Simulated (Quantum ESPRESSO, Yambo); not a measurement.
# Quasiparticle gap of TlBr (Pm-3m) in Yambo, part 3 of 3

Wanted: ground state, empty states, screening and self-energy for TlBr (Pm-3m).

Quantum ESPRESSO 7.5 and Yambo 5.3.0; PBE and many-body steps on it, plane waves. Known limits of the many-body steps: not at the basis limit; no spin-orbit coupling; coarse k mesh.

So far. Step 3 (Bands along the symmetry lines): The gap is 1.864 eV, as in the run before at this level. Step 4 (Empty states on the mesh, 4×4×4 mesh, 162 bands): On this mesh the gap is 1.864 eV.

## Step 6: Screening and self-energy, 4×4×4 mesh, 162 bands, screening to 197.3 eV

G0W0 replaces the xc potential by the self-energy, built once from these orbitals. Only a window of levels is corrected, while the sums run over the empty bands that the input names.

This step: G0W0 on PBE, plane waves, norm-conserving pseudopotentials.

File gw1.in:

```
HF_and_locXC
gw0
dyson
ppa
em1d
rim_cut
RandQpts= 1000000
RandGvec= 1 RL
EXXRLvcs= 76 Ry
VXCRLvcs= 304 Ry
Chimod= "HARTREE"
% BndsRnXp
 1 | 162 |
%
NGsBlkXp= 14.5 Ry
% LongDrXp
 1 | 1 | 1 |
%
% GbndRnge
 1 | 162 |
%
DysSolver= "n"
ExtendOut
PPAPntXp= 27.21138 eV
% QPkrange
 1 | 10 | 17 | 25 |
%
```

Started as:

```
> OMP_NUM_THREADS=1 mpirun -n 8 yambo -F gw1.in -J gw1 -C gw1 > gw1.log
```

The log of the run:

```text
 Yambo, version 5.3.0

 [02] CORE Variables Setup
 =========================

  [... cell, symmetries and grids as in the set-up ...]

  [02.05] Energies & Occupations
  ==============================

  [X] === General ===
  [X] Electronic Temperature                        :  0.000000  0.000000 [eV K]
  [X] Bosonic    Temperature                        :  0.000000  0.000000 [eV K]
  [X] Finite Temperature mode                       : no
  [X] El. density                                   :  0.60275E+24 [cm-3]
  [X] Fermi Level                                   :  7.529347 [eV]

  [X] === Gaps and Widths ===
  [X] Conduction Band Min                           :  1.864470 [eV]
  [X] Valence Band Max                              :  0.000000 [eV]
  [X] Filled Bands                                  :  19
  [X] Empty Bands                                   :   20  162
  [X] Direct Gap                                    :  1.864470 [eV]
  [X] Direct Gap localized at k                     :  3
  [X] Indirect Gap                                  :  1.864470 [eV]
  [X] Indirect Gap between kpts                     :  3  3
  [X] Last valence band width                       :  1.916832 [eV]
  [X] 1st conduction band width                     :  5.155642 [eV]

 [03] Transferred momenta grid and indexing
 ==========================================

 IBZ Q-points                                      :  10
 BZ  Q-points                                      :   64

 K/Q-points units:
 rlu = crystal or reduced units; cc = cartesian coordinates; iku = interal k-units

 Q [ 1]         [rlu]:  0.000000  0.000000  0.000000
 Q [ 2]         [rlu]:  0.000000  0.000000  0.250000
 Q [ 3]         [rlu]:  0.000000  0.000000 -0.500000
 Q [ 4]         [rlu]:  0.000000  0.250000  0.250000
 Q [ 5]         [rlu]:  0.000000  0.250000 -0.500000
 Q [ 6]         [rlu]:  0.000000 -0.500000 -0.500000
 Q [ 7]         [rlu]:  0.250000  0.250000  0.250000
 Q [ 8]         [rlu]:  0.250000  0.250000 -0.500000
 Q [ 9]         [rlu]:  0.250000 -0.500000 -0.500000
 Q [10]         [rlu]: -0.500000 -0.500000 -0.500000

 [04] Coloumb potential Random Integration (RIM)
 ===============================================

  [04.01] RIM initialization
  ==========================

  * Diagonal components only detected *

  8 x (sBL volume)        :  0.072879 [a.u.]
  sBZ random points       :  1000000
  Points outside the sBZ  :   7992674
  RL volume               :  0.583034 [a.u.]
  Integrated volume       :  0.583568 [a.u.]

  [04.02] RIM integrals
  =====================

  Gamma point sphere radius             :  0.075768 [a.u.]
  Points outside the sphere             :   799758
  [Int_sBZ(q=0) 1/q^2]*(Vol_sBZ)^(-1/3) =:  7.677921
                                 should be <:  7.795600

  Summary of Coulomb integrals for non-metallic bands |Q|[au] RIM/Bare

  Q [1] 0.100000E-4 0.984904 * Q [2] 0.208852 1.050352
  Q [4] 0.295361 1.048056 * Q [7] 0.361742 1.034451
  Q [3] 0.417703 1.019613 * Q [5] 0.467007 1.017752
  Q [8] 0.511580 1.015471 * Q [6] 0.590722 1.012155
  Q [9] 0.626555 1.010963 * Q [10] 0.723483 1.008585

 [05] Dipoles
 ============

  [05.01] Setup: observables and procedures
  =========================================

 [06] Dynamic Dielectric Matrix (PPA)
 ====================================

 [SLK-Inversion]  Pools        :  2
 [SLK-Inversion]  BLACS grid   :  2  2

 [WR./gw1//ndb.pp]---------------------------------------------------------------
  Brillouin Zone Q/K grids (IBZ/BZ)                :   10   64   10   64
  RL vectors                                       :   6031 [WF]
  Coulomb cutoff potential                         : none
  Electronic Temperature                           :  0.000000 [K]
  Bosonic    Temperature                           :  0.000000 [K]
  PPA    diel. fun.  energies                      : Perdew, Burke & Ernzerhof(X)+Perdew, Burke & Ernzerhof(C)
  wavefunctions                                    : Perdew, Burke & Ernzerhof(X)+Perdew, Burke & Ernzerhof(C)
  Global Gauge                                     : length
  X matrix size                                    :   437
  X band range                                     :    1  162
  X e/h energy range                               : -1.000000 -1.000000 [eV]
  X Time ordering                                  : R
  X Hxc Kernel                                     : HARTREE
  X Drude frequency                                :  0.000000  0.000000
  X poles                                          :  100.0000 [o/o]
  RL vectors in the sum                            :   6031
  [r,Vnl] included                                 : yes
  Field direction                                  :  0.577350E-5  0.577350E-5  0.577350E-5
  BZ energy Double Grid                            : no
  BZ energy DbGd points                            : 0
  BZ Q point size factor                           : -1.000000
  X Optical Averaged directions                    : none

 [07] Local Exchange-Correlation + Non-Local Fock
 ================================================

 [VXC] Plane waves :   38089
 [EXS] Plane waves :   4801

 QP @ state[ 1 ] K range:   1  10
 QP @ state[ 1 ] b range:  17  25

 [xc] Functional : Perdew, Burke & Ernzerhof(X)+Perdew, Burke & Ernzerhof(C)
 [xc] LIBXC used to calculate xc functional
  PP Number of Atomic Species                      :  2
  NLCC RL compoments                               :   38089
  PP Number of Atomic Species                      :  2
  NLCC RL compoments                               :   38089

 [xc] E_xc :  -27.31938 [Ha]
      E_xc :  -54.63876 [Ry]

  Local XC kind (lXC) : Perdew, Burke & Ernzerhof(X)+Perdew, Burke & Ernzerhof(C)
  Non-Local XC kind (nlXC) : Hartree-Fock

  Corrections @ K [1] :  [eV]
 <17|nlXC|17> = -18.77199  0.20001E-16 <17|lXC|17> = -13.88547  0.18882E-15
 <18|nlXC|18> = -18.77173  0.13300E-16 <18|lXC|18> = -13.88547 -0.18882E-15
 <19|nlXC|19> = -18.77193  0.68159E-17 <19|lXC|19> = -13.88547  0.18882E-15
 <20|nlXC|20> = -4.239407  0.17996E-17 <20|lXC|20> = -8.545527 -0.34758E-16
 <21|nlXC|21> = -4.239406 -0.29808E-18 <21|lXC|21> = -8.545526 -0.47204E-16
 <22|nlXC|22> = -6.989878  0.18051E-18 <22|lXC|22> = -11.66166  0.000000
 <23|nlXC|23> = -6.990252  0.17714E-17 <23|lXC|23> = -11.66166 -0.18882E-15
 <24|nlXC|24> = -6.990018 -0.22274E-17 <24|lXC|24> = -11.66166  0.000000
 <25|nlXC|25> = -6.287545 -0.26753E-18 <25|lXC|25> = -11.58246  0.000000

  Corrections @ K [2] :  [eV]
 <17|nlXC|17> = -19.16860 -0.54000E-17 <17|lXC|17> = -14.28222  0.94408E-16
[...]
Corrections @ K [3] :  [eV]
[...]
Corrections @ K [4] :  [eV]
[...]
Corrections @ K [5] :  [eV]
[...]
[... 4 further k-points ...]
  Corrections @ K [10] :  [eV]
[...]
<21|nlXC|21> = -5.383981  0.14678E-17 <21|lXC|21> = -8.827225  0.91458E-16
 <22|nlXC|22> = -5.383892 -0.28581E-17 <22|lXC|22> = -8.827224  0.94408E-16
 <23|nlXC|23> = -6.446485 -0.27880E-18 <23|lXC|23> = -11.19059 -0.70806E-16
 <24|nlXC|24> = -6.446384  0.71213E-18 <24|lXC|24> = -11.19059 -0.47204E-16
 <25|nlXC|25> = -6.446398 -0.52881E-18 <25|lXC|25> = -11.19059 -0.11801E-16

  [07.01] Hartree-Fock occupations report
  =======================================

  [Hartree-Fock] === General ===
  [Hartree-Fock] Electronic Temperature             :  0.000000  0.000000 [eV K]
  [Hartree-Fock] Bosonic    Temperature             :  0.000000  0.000000 [eV K]
  [Hartree-Fock] Finite Temperature mode            : no
  [Hartree-Fock] El. density                        :  0.60275E+24 [cm-3]
  [Hartree-Fock] Fermi Level                        :  7.529347 [eV]

  [Hartree-Fock] === Gaps and Widths ===
  [Hartree-Fock] Conduction Band Min                :  5.091798 [eV]
  [Hartree-Fock] Valence Band Max                   : -3.314795 [eV]
  [Hartree-Fock] Filled Bands                       :  19
  [Hartree-Fock] Empty Bands                        :   20  162
  [Hartree-Fock] Direct Gap                         :  8.406593 [eV]
  [Hartree-Fock] Direct Gap localized at k          :  3
  [Hartree-Fock] Indirect Gap                       :  8.406593 [eV]
  [Hartree-Fock] Indirect Gap between kpts          :  3  3
  [Hartree-Fock] Last valence band width            :  3.627693 [eV]
  [Hartree-Fock] 1st conduction band width          :  6.234435 [eV]

 [08] Dyson equation: Newton solver
 ==================================

  [08.01] G0W0 (W PPA)
  ====================

  [  GW  ] Bands range     :    1  162
  [GW/PPA] G damping       :  0.100000 [eV]

  QP @ state[ 1 ] K range:   1  10
  QP @ state[ 1 ] b range:  17  25

   Sc/G bands                                       :    1  162
   Sc/G damping                                     :  0.100000 ev
   Sc bands terminator                              : no
   Sx RL components                                 :   4801

   QP @ state[ 1 ] K range                          :   1  10
   QP @ state[ 1 ] b range                          :  17  25
   GF energies kind                                 : Perdew, Burke & Ernzerhof(X)+Perdew, Burke & Ernzerhof(C)
   GF WF`s kind                                     : Perdew, Burke & Ernzerhof(X)+Perdew, Burke & Ernzerhof(C)
   Xs energies kind                                 : Perdew, Burke & Ernzerhof(X)+Perdew, Burke & Ernzerhof(C)
   Xs WF`s kind                                     : Perdew, Burke & Ernzerhof(X)+Perdew, Burke & Ernzerhof(C)

 [11] Game Over & Game summary
```

This step gave:

- G0W0 gap on the mesh: 3.454 eV
- starting gap on the mesh: 1.864 eV
- k of the valence top: 0, 0, -0.5
- k of the conduction bottom: 0, 0, -0.5
- least direct G0W0 gap on the computed points: 3.454 eV
- Z at the valence top: 0.8086
- Z at the conduction bottom: 0.8330

The gap on the mesh goes from 1.86 eV to 3.45 eV, a correction of +1.59 eV.

Limits: finite bands, cutoff and mesh; no spin-orbit coupling; coarse k mesh. v1 is the top filled band, c1 the lowest empty one. Levels before and after the correction, in eV, zero at the valence-band top of each column:

```
           conduction bottom  valence top
Kohn-Sham               1.86         0.00
     G0W0               3.45         0.00
```

```
                      level  energy (eV)
Kohn-Sham  (0 0 -0.5) v3-v2       -0.801
Kohn-Sham     (0 0 -0.5) v1        0.000
Kohn-Sham     (0 0 -0.5) c1        1.864
Kohn-Sham  (0 0 -0.5) c2-c3        5.773
Kohn-Sham     (0 0 -0.5) c4        8.021
     G0W0  (0 0 -0.5) v3-v2       -1.141
     G0W0     (0 0 -0.5) v1        0.000
     G0W0     (0 0 -0.5) c1        3.454
     G0W0  (0 0 -0.5) c2-c3        7.792
     G0W0     (0 0 -0.5) c4        9.839
```

## Step 7: Where the time went

Times are wall times on the hardware named with each run, good to a factor of about two.

```
                          step    time  memory (GiB)
                  ground state   6.9 s          0.56
bands along the symmetry lines   4.2 s           0.5
      empty states on the mesh    13 s          0.64
```

## Step 8: What came out

```yaml
pbe_gap: 1.86 eV, direct
g0w0_gap_on_the_mesh: 3.45 eV
gw_settings: 4×4×4 mesh, 162 bands, screening to 197.3 eV, Godby-Needs plasmon pole
known_limits: not at the basis limit; no spin-orbit coupling; coarse k mesh
```

**Reading.** G0W0 moves the gap on the mesh from 1.86 eV to 3.45 eV (+1.59 eV), with Z of 0.81 and 0.83 at the edges. The dearest step here is «screening and self-energy». Bands and cutoff are finite, so the gap is not at the basis limit. The miss can reach some tenths of an eV and take either sign; the mesh is an error of its own. The 4×4×4 mesh is coarse for this cell, which bears on the long-range parts of exchange and screening. Where an edge is built on 6p states of lead, bismuth or thallium, scalar-relativistic gaps usually stand too wide, by a few tenths to over one eV. The many-body steps are scalar-relativistic: spin-orbit coupling is not in them.

[Paths, hosts, dates, memory and timing lines, banners, echoed tables and standing remarks are left out of the program output.]

[Logs are printed without paths, hosts, clocks, repeated set-up lines and the standing remarks that a program may print on its own settings, such as how far it seeks lower states.]

[Runs of the session that timed out or met a known fault of the program may be left out.]

[Hosts, paths, dates, database ids (printed as entryN), source tags and the programs' standing remarks are cut or masked in the printed files.]
